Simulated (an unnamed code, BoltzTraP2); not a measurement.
# Carriers in MnO2, part 4 of 4

Wanted: the gap, valleys, effective masses and constant-relaxation-time transport of MnO2.

unnamed code; DFT LDA+U, scalar-relativistic, plane waves, PAW.

So far, hole density-of-states mass at 300 K (m_e): step 9 (transport from the interpolated bands) 12.9.

**10. BoltzTraP2**

BoltzTraP2 reads the same dense bands, as an independent check.

This step: DFT LDA+U, scalar-relativistic, plane waves, PAW; rigid bands, constant relaxation time (BoltzTraP2 26.3.1).

Run with:

```
btp2 -vv -n 2 interpolate -m 8 -e -0.1 -E 0.1 boltztrap.boltztrap
btp2 -vv -n 2 integrate interpolation.bt2 300:1000:300
```

Numbers of over 12 decimals in the logs are rounded to 6 here.

The program printed:

```text
[... loader messages cut ...]
INFO    │ successfully loaded a VASP calculation
INFO    │ Fermi energy: 0.326519
INFO    │ Number of independent second-order linear response tensors: 2
INFO    │ Nvalence (before BANDANA) = 27.0
INFO    │ BANDANA output
INFO    │ 11 0.161272 0.265557 True
INFO    │ 12 0.193115 0.267800 True
INFO    │ 13 0.222529 0.270830 True
INFO    │ 14 0.242422 0.295444 True
INFO    │ 15 0.357516 0.415970 True
INFO    │ 16 0.373445 0.415970 True
INFO    │ 32 0.167987 0.263086 True
INFO    │ 33 0.195984 0.263086 True
INFO    │ 34 0.213663 0.286043 True
INFO    │ 35 0.383428 0.408605 True
INFO    │ 36 0.383428 0.420152 True
INFO    │ 37 0.415880 0.440982 True
INFO    │ Nvalence (after BANDANA chops off low and high lying bands) = 7.0
INFO    │ there are 330 irreducible k points in the input
INFO    │ 2640 irreducible k points have been requested
INFO    │ 12 unique rotations
INFO    │ 31680 total k points in the sphere
INFO    │ 2795 irreducible k points have been generated
INFO    │ the interpolation took 0.442 s
INFO    │ about to save the results to <dir>
INFO    │ saving the results took 0.135 s
INFO    │ successfully loaded a BT2 calculation
INFO    │ Fermi energy: 0.326519
INFO    │ sucessfully loaded interpolation.bt2
INFO    │ rebuilding the bands took 0.625 s
INFO    │ computing the DOS took 0.391 s
INFO    │ smoothing the DOS took 0.000511 s
INFO    │ Temperatures: [300. 600. 900.]
INFO    │ Fermi level from DFT: 0.326519
INFO    │ Refined Fermi level: 0.326422
INFO    │ Intrinsic chemical potential for each T: [0.32642191 0.32642191 0.32642191]
INFO    │ Chemical potentials: [0.18838939 0.18886373 0.18933806 0.1898124  0.19028674 0.19076108
INFO    │  ...
INFO    │ computing the FD moments took 0.114 s
INFO    │ trace output file: interpolation.trace
INFO    │ conductivity/seebeck output file: interpolation.condtens
INFO    │ Hall coefficient output file: interpolation.halltens
INFO    │ JSON output file: interpolation.btj
```

Run time: 4.9 s. Hardware: 2 threads of Arm Neoverse V2, shared host; peak memory 0.49 GiB.

Resolved: 1.6 or more steps of the interpolation mesh to the thermal or Fermi wavevector, and some 400 points in the thermal shell; interpolated between the rows of .condtens and .halltens to the stated doping; y agrees with x. Transport, by row:

| T (K) | doping (cm^-3, + holes) | mu - E_VBM (eV) | S x (uV/K) | S z (uV/K) | sigma/tau x (1/(Ω m s)) | sigma/tau z (1/(Ω m s)) | kappa_e/tau x (W/(m K s)) | kappa_e/tau z (W/(m K s)) | R_H xyz, B along z (cm³/C) | resolved by the mesh |
| --- | --- | --- | --- | --- | --- | --- | --- | --- | --- | --- |
| 300 | -1.00e21 | 1.837 | -59.1 | -58.6 | 3.07e19 | 1.81e19 | 2.12e14 | 1.26e14 | -0.00515 | no |
| 300 | -3.00e20 | 1.742 | -113.8 | -113.7 | 1.06e19 | 6.30e18 | 6.68e13 | 3.94e13 | -0.0177 | no |
| 300 | -1.00e20 | 1.69 | -185.4 | -184.4 | 3.68e18 | 2.20e18 | 2.19e13 | 1.33e13 | -0.0535 | no |
| 300 | -3.00e19 | 1.649 | -279.2 | -275.3 | 1.13e18 | 6.85e17 | 6.43e12 | 4.01e12 | -0.178 | no |
| 300 | -1.00e19 | 1.618 | -371 | -365.3 | 3.80e17 | 2.32e17 | 2.12e12 | 1.34e12 | -0.533 | no |
| 300 | -1.00e18 | 1.557 | -568 | -561.3 | 3.81e16 | 2.35e16 | 2.11e11 | 1.35e11 | -5.32 | no |
| 300 | 1.00e18 | 0.1829 | 781 | 792.8 | 1.12e16 | 4.08e15 | 4.59e10 | 1.60e10 | 1.41 | yes |
| 300 | 1.00e19 | 0.1233 | 582.7 | 594.5 | 1.12e17 | 4.08e16 | 4.63e11 | 1.62e11 | 0.141 | yes |
| 300 | 3.00e19 | 0.0946 | 488 | 499.7 | 3.35e17 | 1.23e17 | 1.39e12 | 4.87e11 | 0.0469 | yes |
| 300 | 1.00e20 | 0.0628 | 384.3 | 395.5 | 1.12e18 | 4.10e17 | 4.66e12 | 1.64e12 | 0.0141 | yes |
| 300 | 3.00e20 | 0.0321 | 289.7 | 299.7 | 3.34e18 | 1.24e18 | 1.42e13 | 5.03e12 | 0.00473 | yes |
| 300 | 1.00e21 | -0.0072 | 185.9 | 192.2 | 1.11e19 | 4.26e18 | 4.97e13 | 1.82e13 | 0.00143 | yes |
| 600 | -1.00e21 | 1.816 | -114.7 | -114.7 | 2.84e19 | 1.68e19 | 3.53e14 | 2.11e14 | -0.00507 | yes |
| 600 | -3.00e20 | 1.71 | -191.2 | -190.5 | 9.55e18 | 5.68e18 | 1.11e14 | 6.62e13 | -0.0176 | yes |
| 600 | -1.00e20 | 1.638 | -275.9 | -274.8 | 3.31e18 | 1.97e18 | 3.71e13 | 2.23e13 | -0.0531 | yes |
| 600 | -3.00e19 | 1.57 | -375.9 | -374.4 | 1.01e18 | 6.01e17 | 1.11e13 | 6.70e12 | -0.177 | yes |
| 600 | -1.00e19 | 1.511 | -469.4 | -467.8 | 3.37e17 | 2.01e17 | 3.71e12 | 2.24e12 | -0.532 | yes |
| 600 | -1.00e18 | 1.391 | -667.3 | -665.6 | 3.38e16 | 2.02e16 | 3.70e11 | 2.23e11 | -5.33 | yes |
| 600 | 1.00e18 | 0.4004 | 828.6 | 835.9 | 1.09e16 | 4.26e15 | 8.27e10 | 3.58e10 | 1.29 | yes |
| 600 | 1.00e19 | 0.2812 | 630.3 | 637.8 | 1.09e17 | 4.26e16 | 8.35e11 | 3.64e11 | 0.129 | yes |
| 600 | 3.00e19 | 0.2242 | 535.7 | 543.1 | 3.28e17 | 1.28e17 | 2.51e12 | 1.09e12 | 0.043 | yes |
| 600 | 1.00e20 | 0.1611 | 431.8 | 439.2 | 1.09e18 | 4.26e17 | 8.41e12 | 3.67e12 | 0.0129 | yes |
| 600 | 3.00e20 | 0.102 | 336.7 | 344 | 3.27e18 | 1.28e18 | 2.55e13 | 1.12e13 | 0.00427 | yes |
| 600 | 1.00e21 | 0.0311 | 231.7 | 238.7 | 1.09e19 | 4.29e18 | 8.88e13 | 3.97e13 | 0.00126 | yes |
| 900 | -1.00e21 | 1.78 | -160.2 | -160.3 | 2.52e19 | 1.49e19 | 4.21e14 | 2.46e14 | -0.00502 | yes |
| 900 | -3.00e20 | 1.655 | -247 | -246.7 | 8.33e18 | 4.95e18 | 1.35e14 | 7.94e13 | -0.0175 | yes |
| 900 | -1.00e20 | 1.56 | -336 | -335.4 | 2.87e18 | 1.70e18 | 4.56e13 | 2.70e13 | -0.0529 | yes |
| 900 | -3.00e19 | 1.463 | -437.6 | -437 | 8.70e17 | 5.17e17 | 1.37e13 | 8.15e12 | -0.177 | yes |
| 900 | -1.00e19 | 1.377 | -531.6 | -531 | 2.91e17 | 1.73e17 | 4.59e12 | 2.72e12 | -0.531 | yes |
| 900 | -1.00e18 | 1.198 | -729.2 | -728.8 | 2.92e16 | 1.74e16 | 4.82e11 | 2.82e11 | -5.31 | yes |
| 900 | 1.00e18 | 0.6284 | 852 | 865.7 | 1.08e16 | 4.42e15 | 2.02e11 | 1.12e11 | 1.19 | yes |
| 900 | 1.00e19 | 0.4498 | 657.5 | 672.9 | 1.08e17 | 4.41e16 | 1.28e12 | 6.66e11 | 0.122 | yes |
| 900 | 3.00e19 | 0.3643 | 562.9 | 578.3 | 3.22e17 | 1.32e17 | 3.84e12 | 1.99e12 | 0.0408 | yes |
| 900 | 1.00e20 | 0.2701 | 459 | 474.5 | 1.07e18 | 4.41e17 | 1.28e13 | 6.68e12 | 0.0122 | yes |
| 900 | 3.00e20 | 0.1823 | 364.1 | 379.7 | 3.22e18 | 1.33e18 | 3.89e13 | 2.03e13 | 0.00406 | yes |
| 900 | 1.00e21 | 0.0797 | 259.4 | 275.9 | 1.07e19 | 4.44e18 | 1.35e14 | 7.06e13 | 0.0012 | yes |

Where its mesh resolves the carriers it lies within 1 µV/K of the own sums, in the mean over directions.

**11. Outcome**

```json
{
  "gap": "1.664 eV, indirect",
  "valence-band maximum": "k = (0.04, 0.11, 0.48)",
  "conduction-band minimum": "k = (0, 0.3, 0.31)",
  "electron masses (mₑ)": "0.487, 1.07, 1.1",
  "electron valleys": "6",
  "hole valleys": "12",
  "hole masses along [100], from the top branch down (mₑ)": "15.3",
  "hole masses along [001], from the top branch down (mₑ)": "14.4",
  "Seebeck coefficient at 300 K, n-type 1e19 cm⁻³ (x, y, z)": "-373, -373, -371 µV/K",
  "Seebeck coefficient at 300 K, p-type 1e19 cm⁻³ (x, y, z)": "583, 583, 595 µV/K"
}
```

What this shows: MnO2 has an indirect gap of 1.66 eV at this level, from k = (0.04, 0.11, 0.48) to k = (0, 0.3, 0.31), with conductivity masses of 0.77 mₑ (from the curvature) for electrons and 3.2 mₑ (thermal average) for holes. The conduction valley is anisotropic: its heaviest mass is 2.3 times its lightest. At 1e20 cm⁻³ and 300 K the power factor over τ is larger for holes, by a factor of 1.2; equal relaxation times are assumed, which favours heavy bands. BoltzTraP2 and the finer own interpolation differ by 0 µV/K in the median over 30 shared points, 1 at most. Between 1e17 and 1e18 cm⁻³ the Seebeck coefficient of holes falls by 198 µV/K, the (k/e) ln 10 = 198 µV/K a decade of a non-degenerate gas. At 300 K and 1e18 cm⁻³ the holes give a Lorenz number of 1.35e-8 V²/K², against 1.86e-8 for one parabolic band: bands that are flat along one direction or narrow against kT pull it down (1.49e-8 in two dimensions). Semilocal functionals usually give gaps that are too small, and light masses that are too light along with them. The magnetic state is the one reached from the typed moments and may not be the lowest. The cell carries a net moment that comes from the starting order; the ground state may order otherwise, with other bands. Heavy hole masses rest on level differences of a few meV, which the changing plane-wave count disturbs at this cutoff; they can be off by a quarter. With a net moment the two band edges can belong to opposite spins, so this gap need not be an optical one.

[Launcher and loader lines and one remark on files are left out of these logs.]

[Logs are printed without paths, hosts, clocks, repeated set-up lines and the standing remarks that a program may print on its own settings, such as how far it seeks lower states.]

[Hosts, paths, dates, database ids (printed as entryN), source tags and the programs' standing remarks are cut or masked in the printed files.]
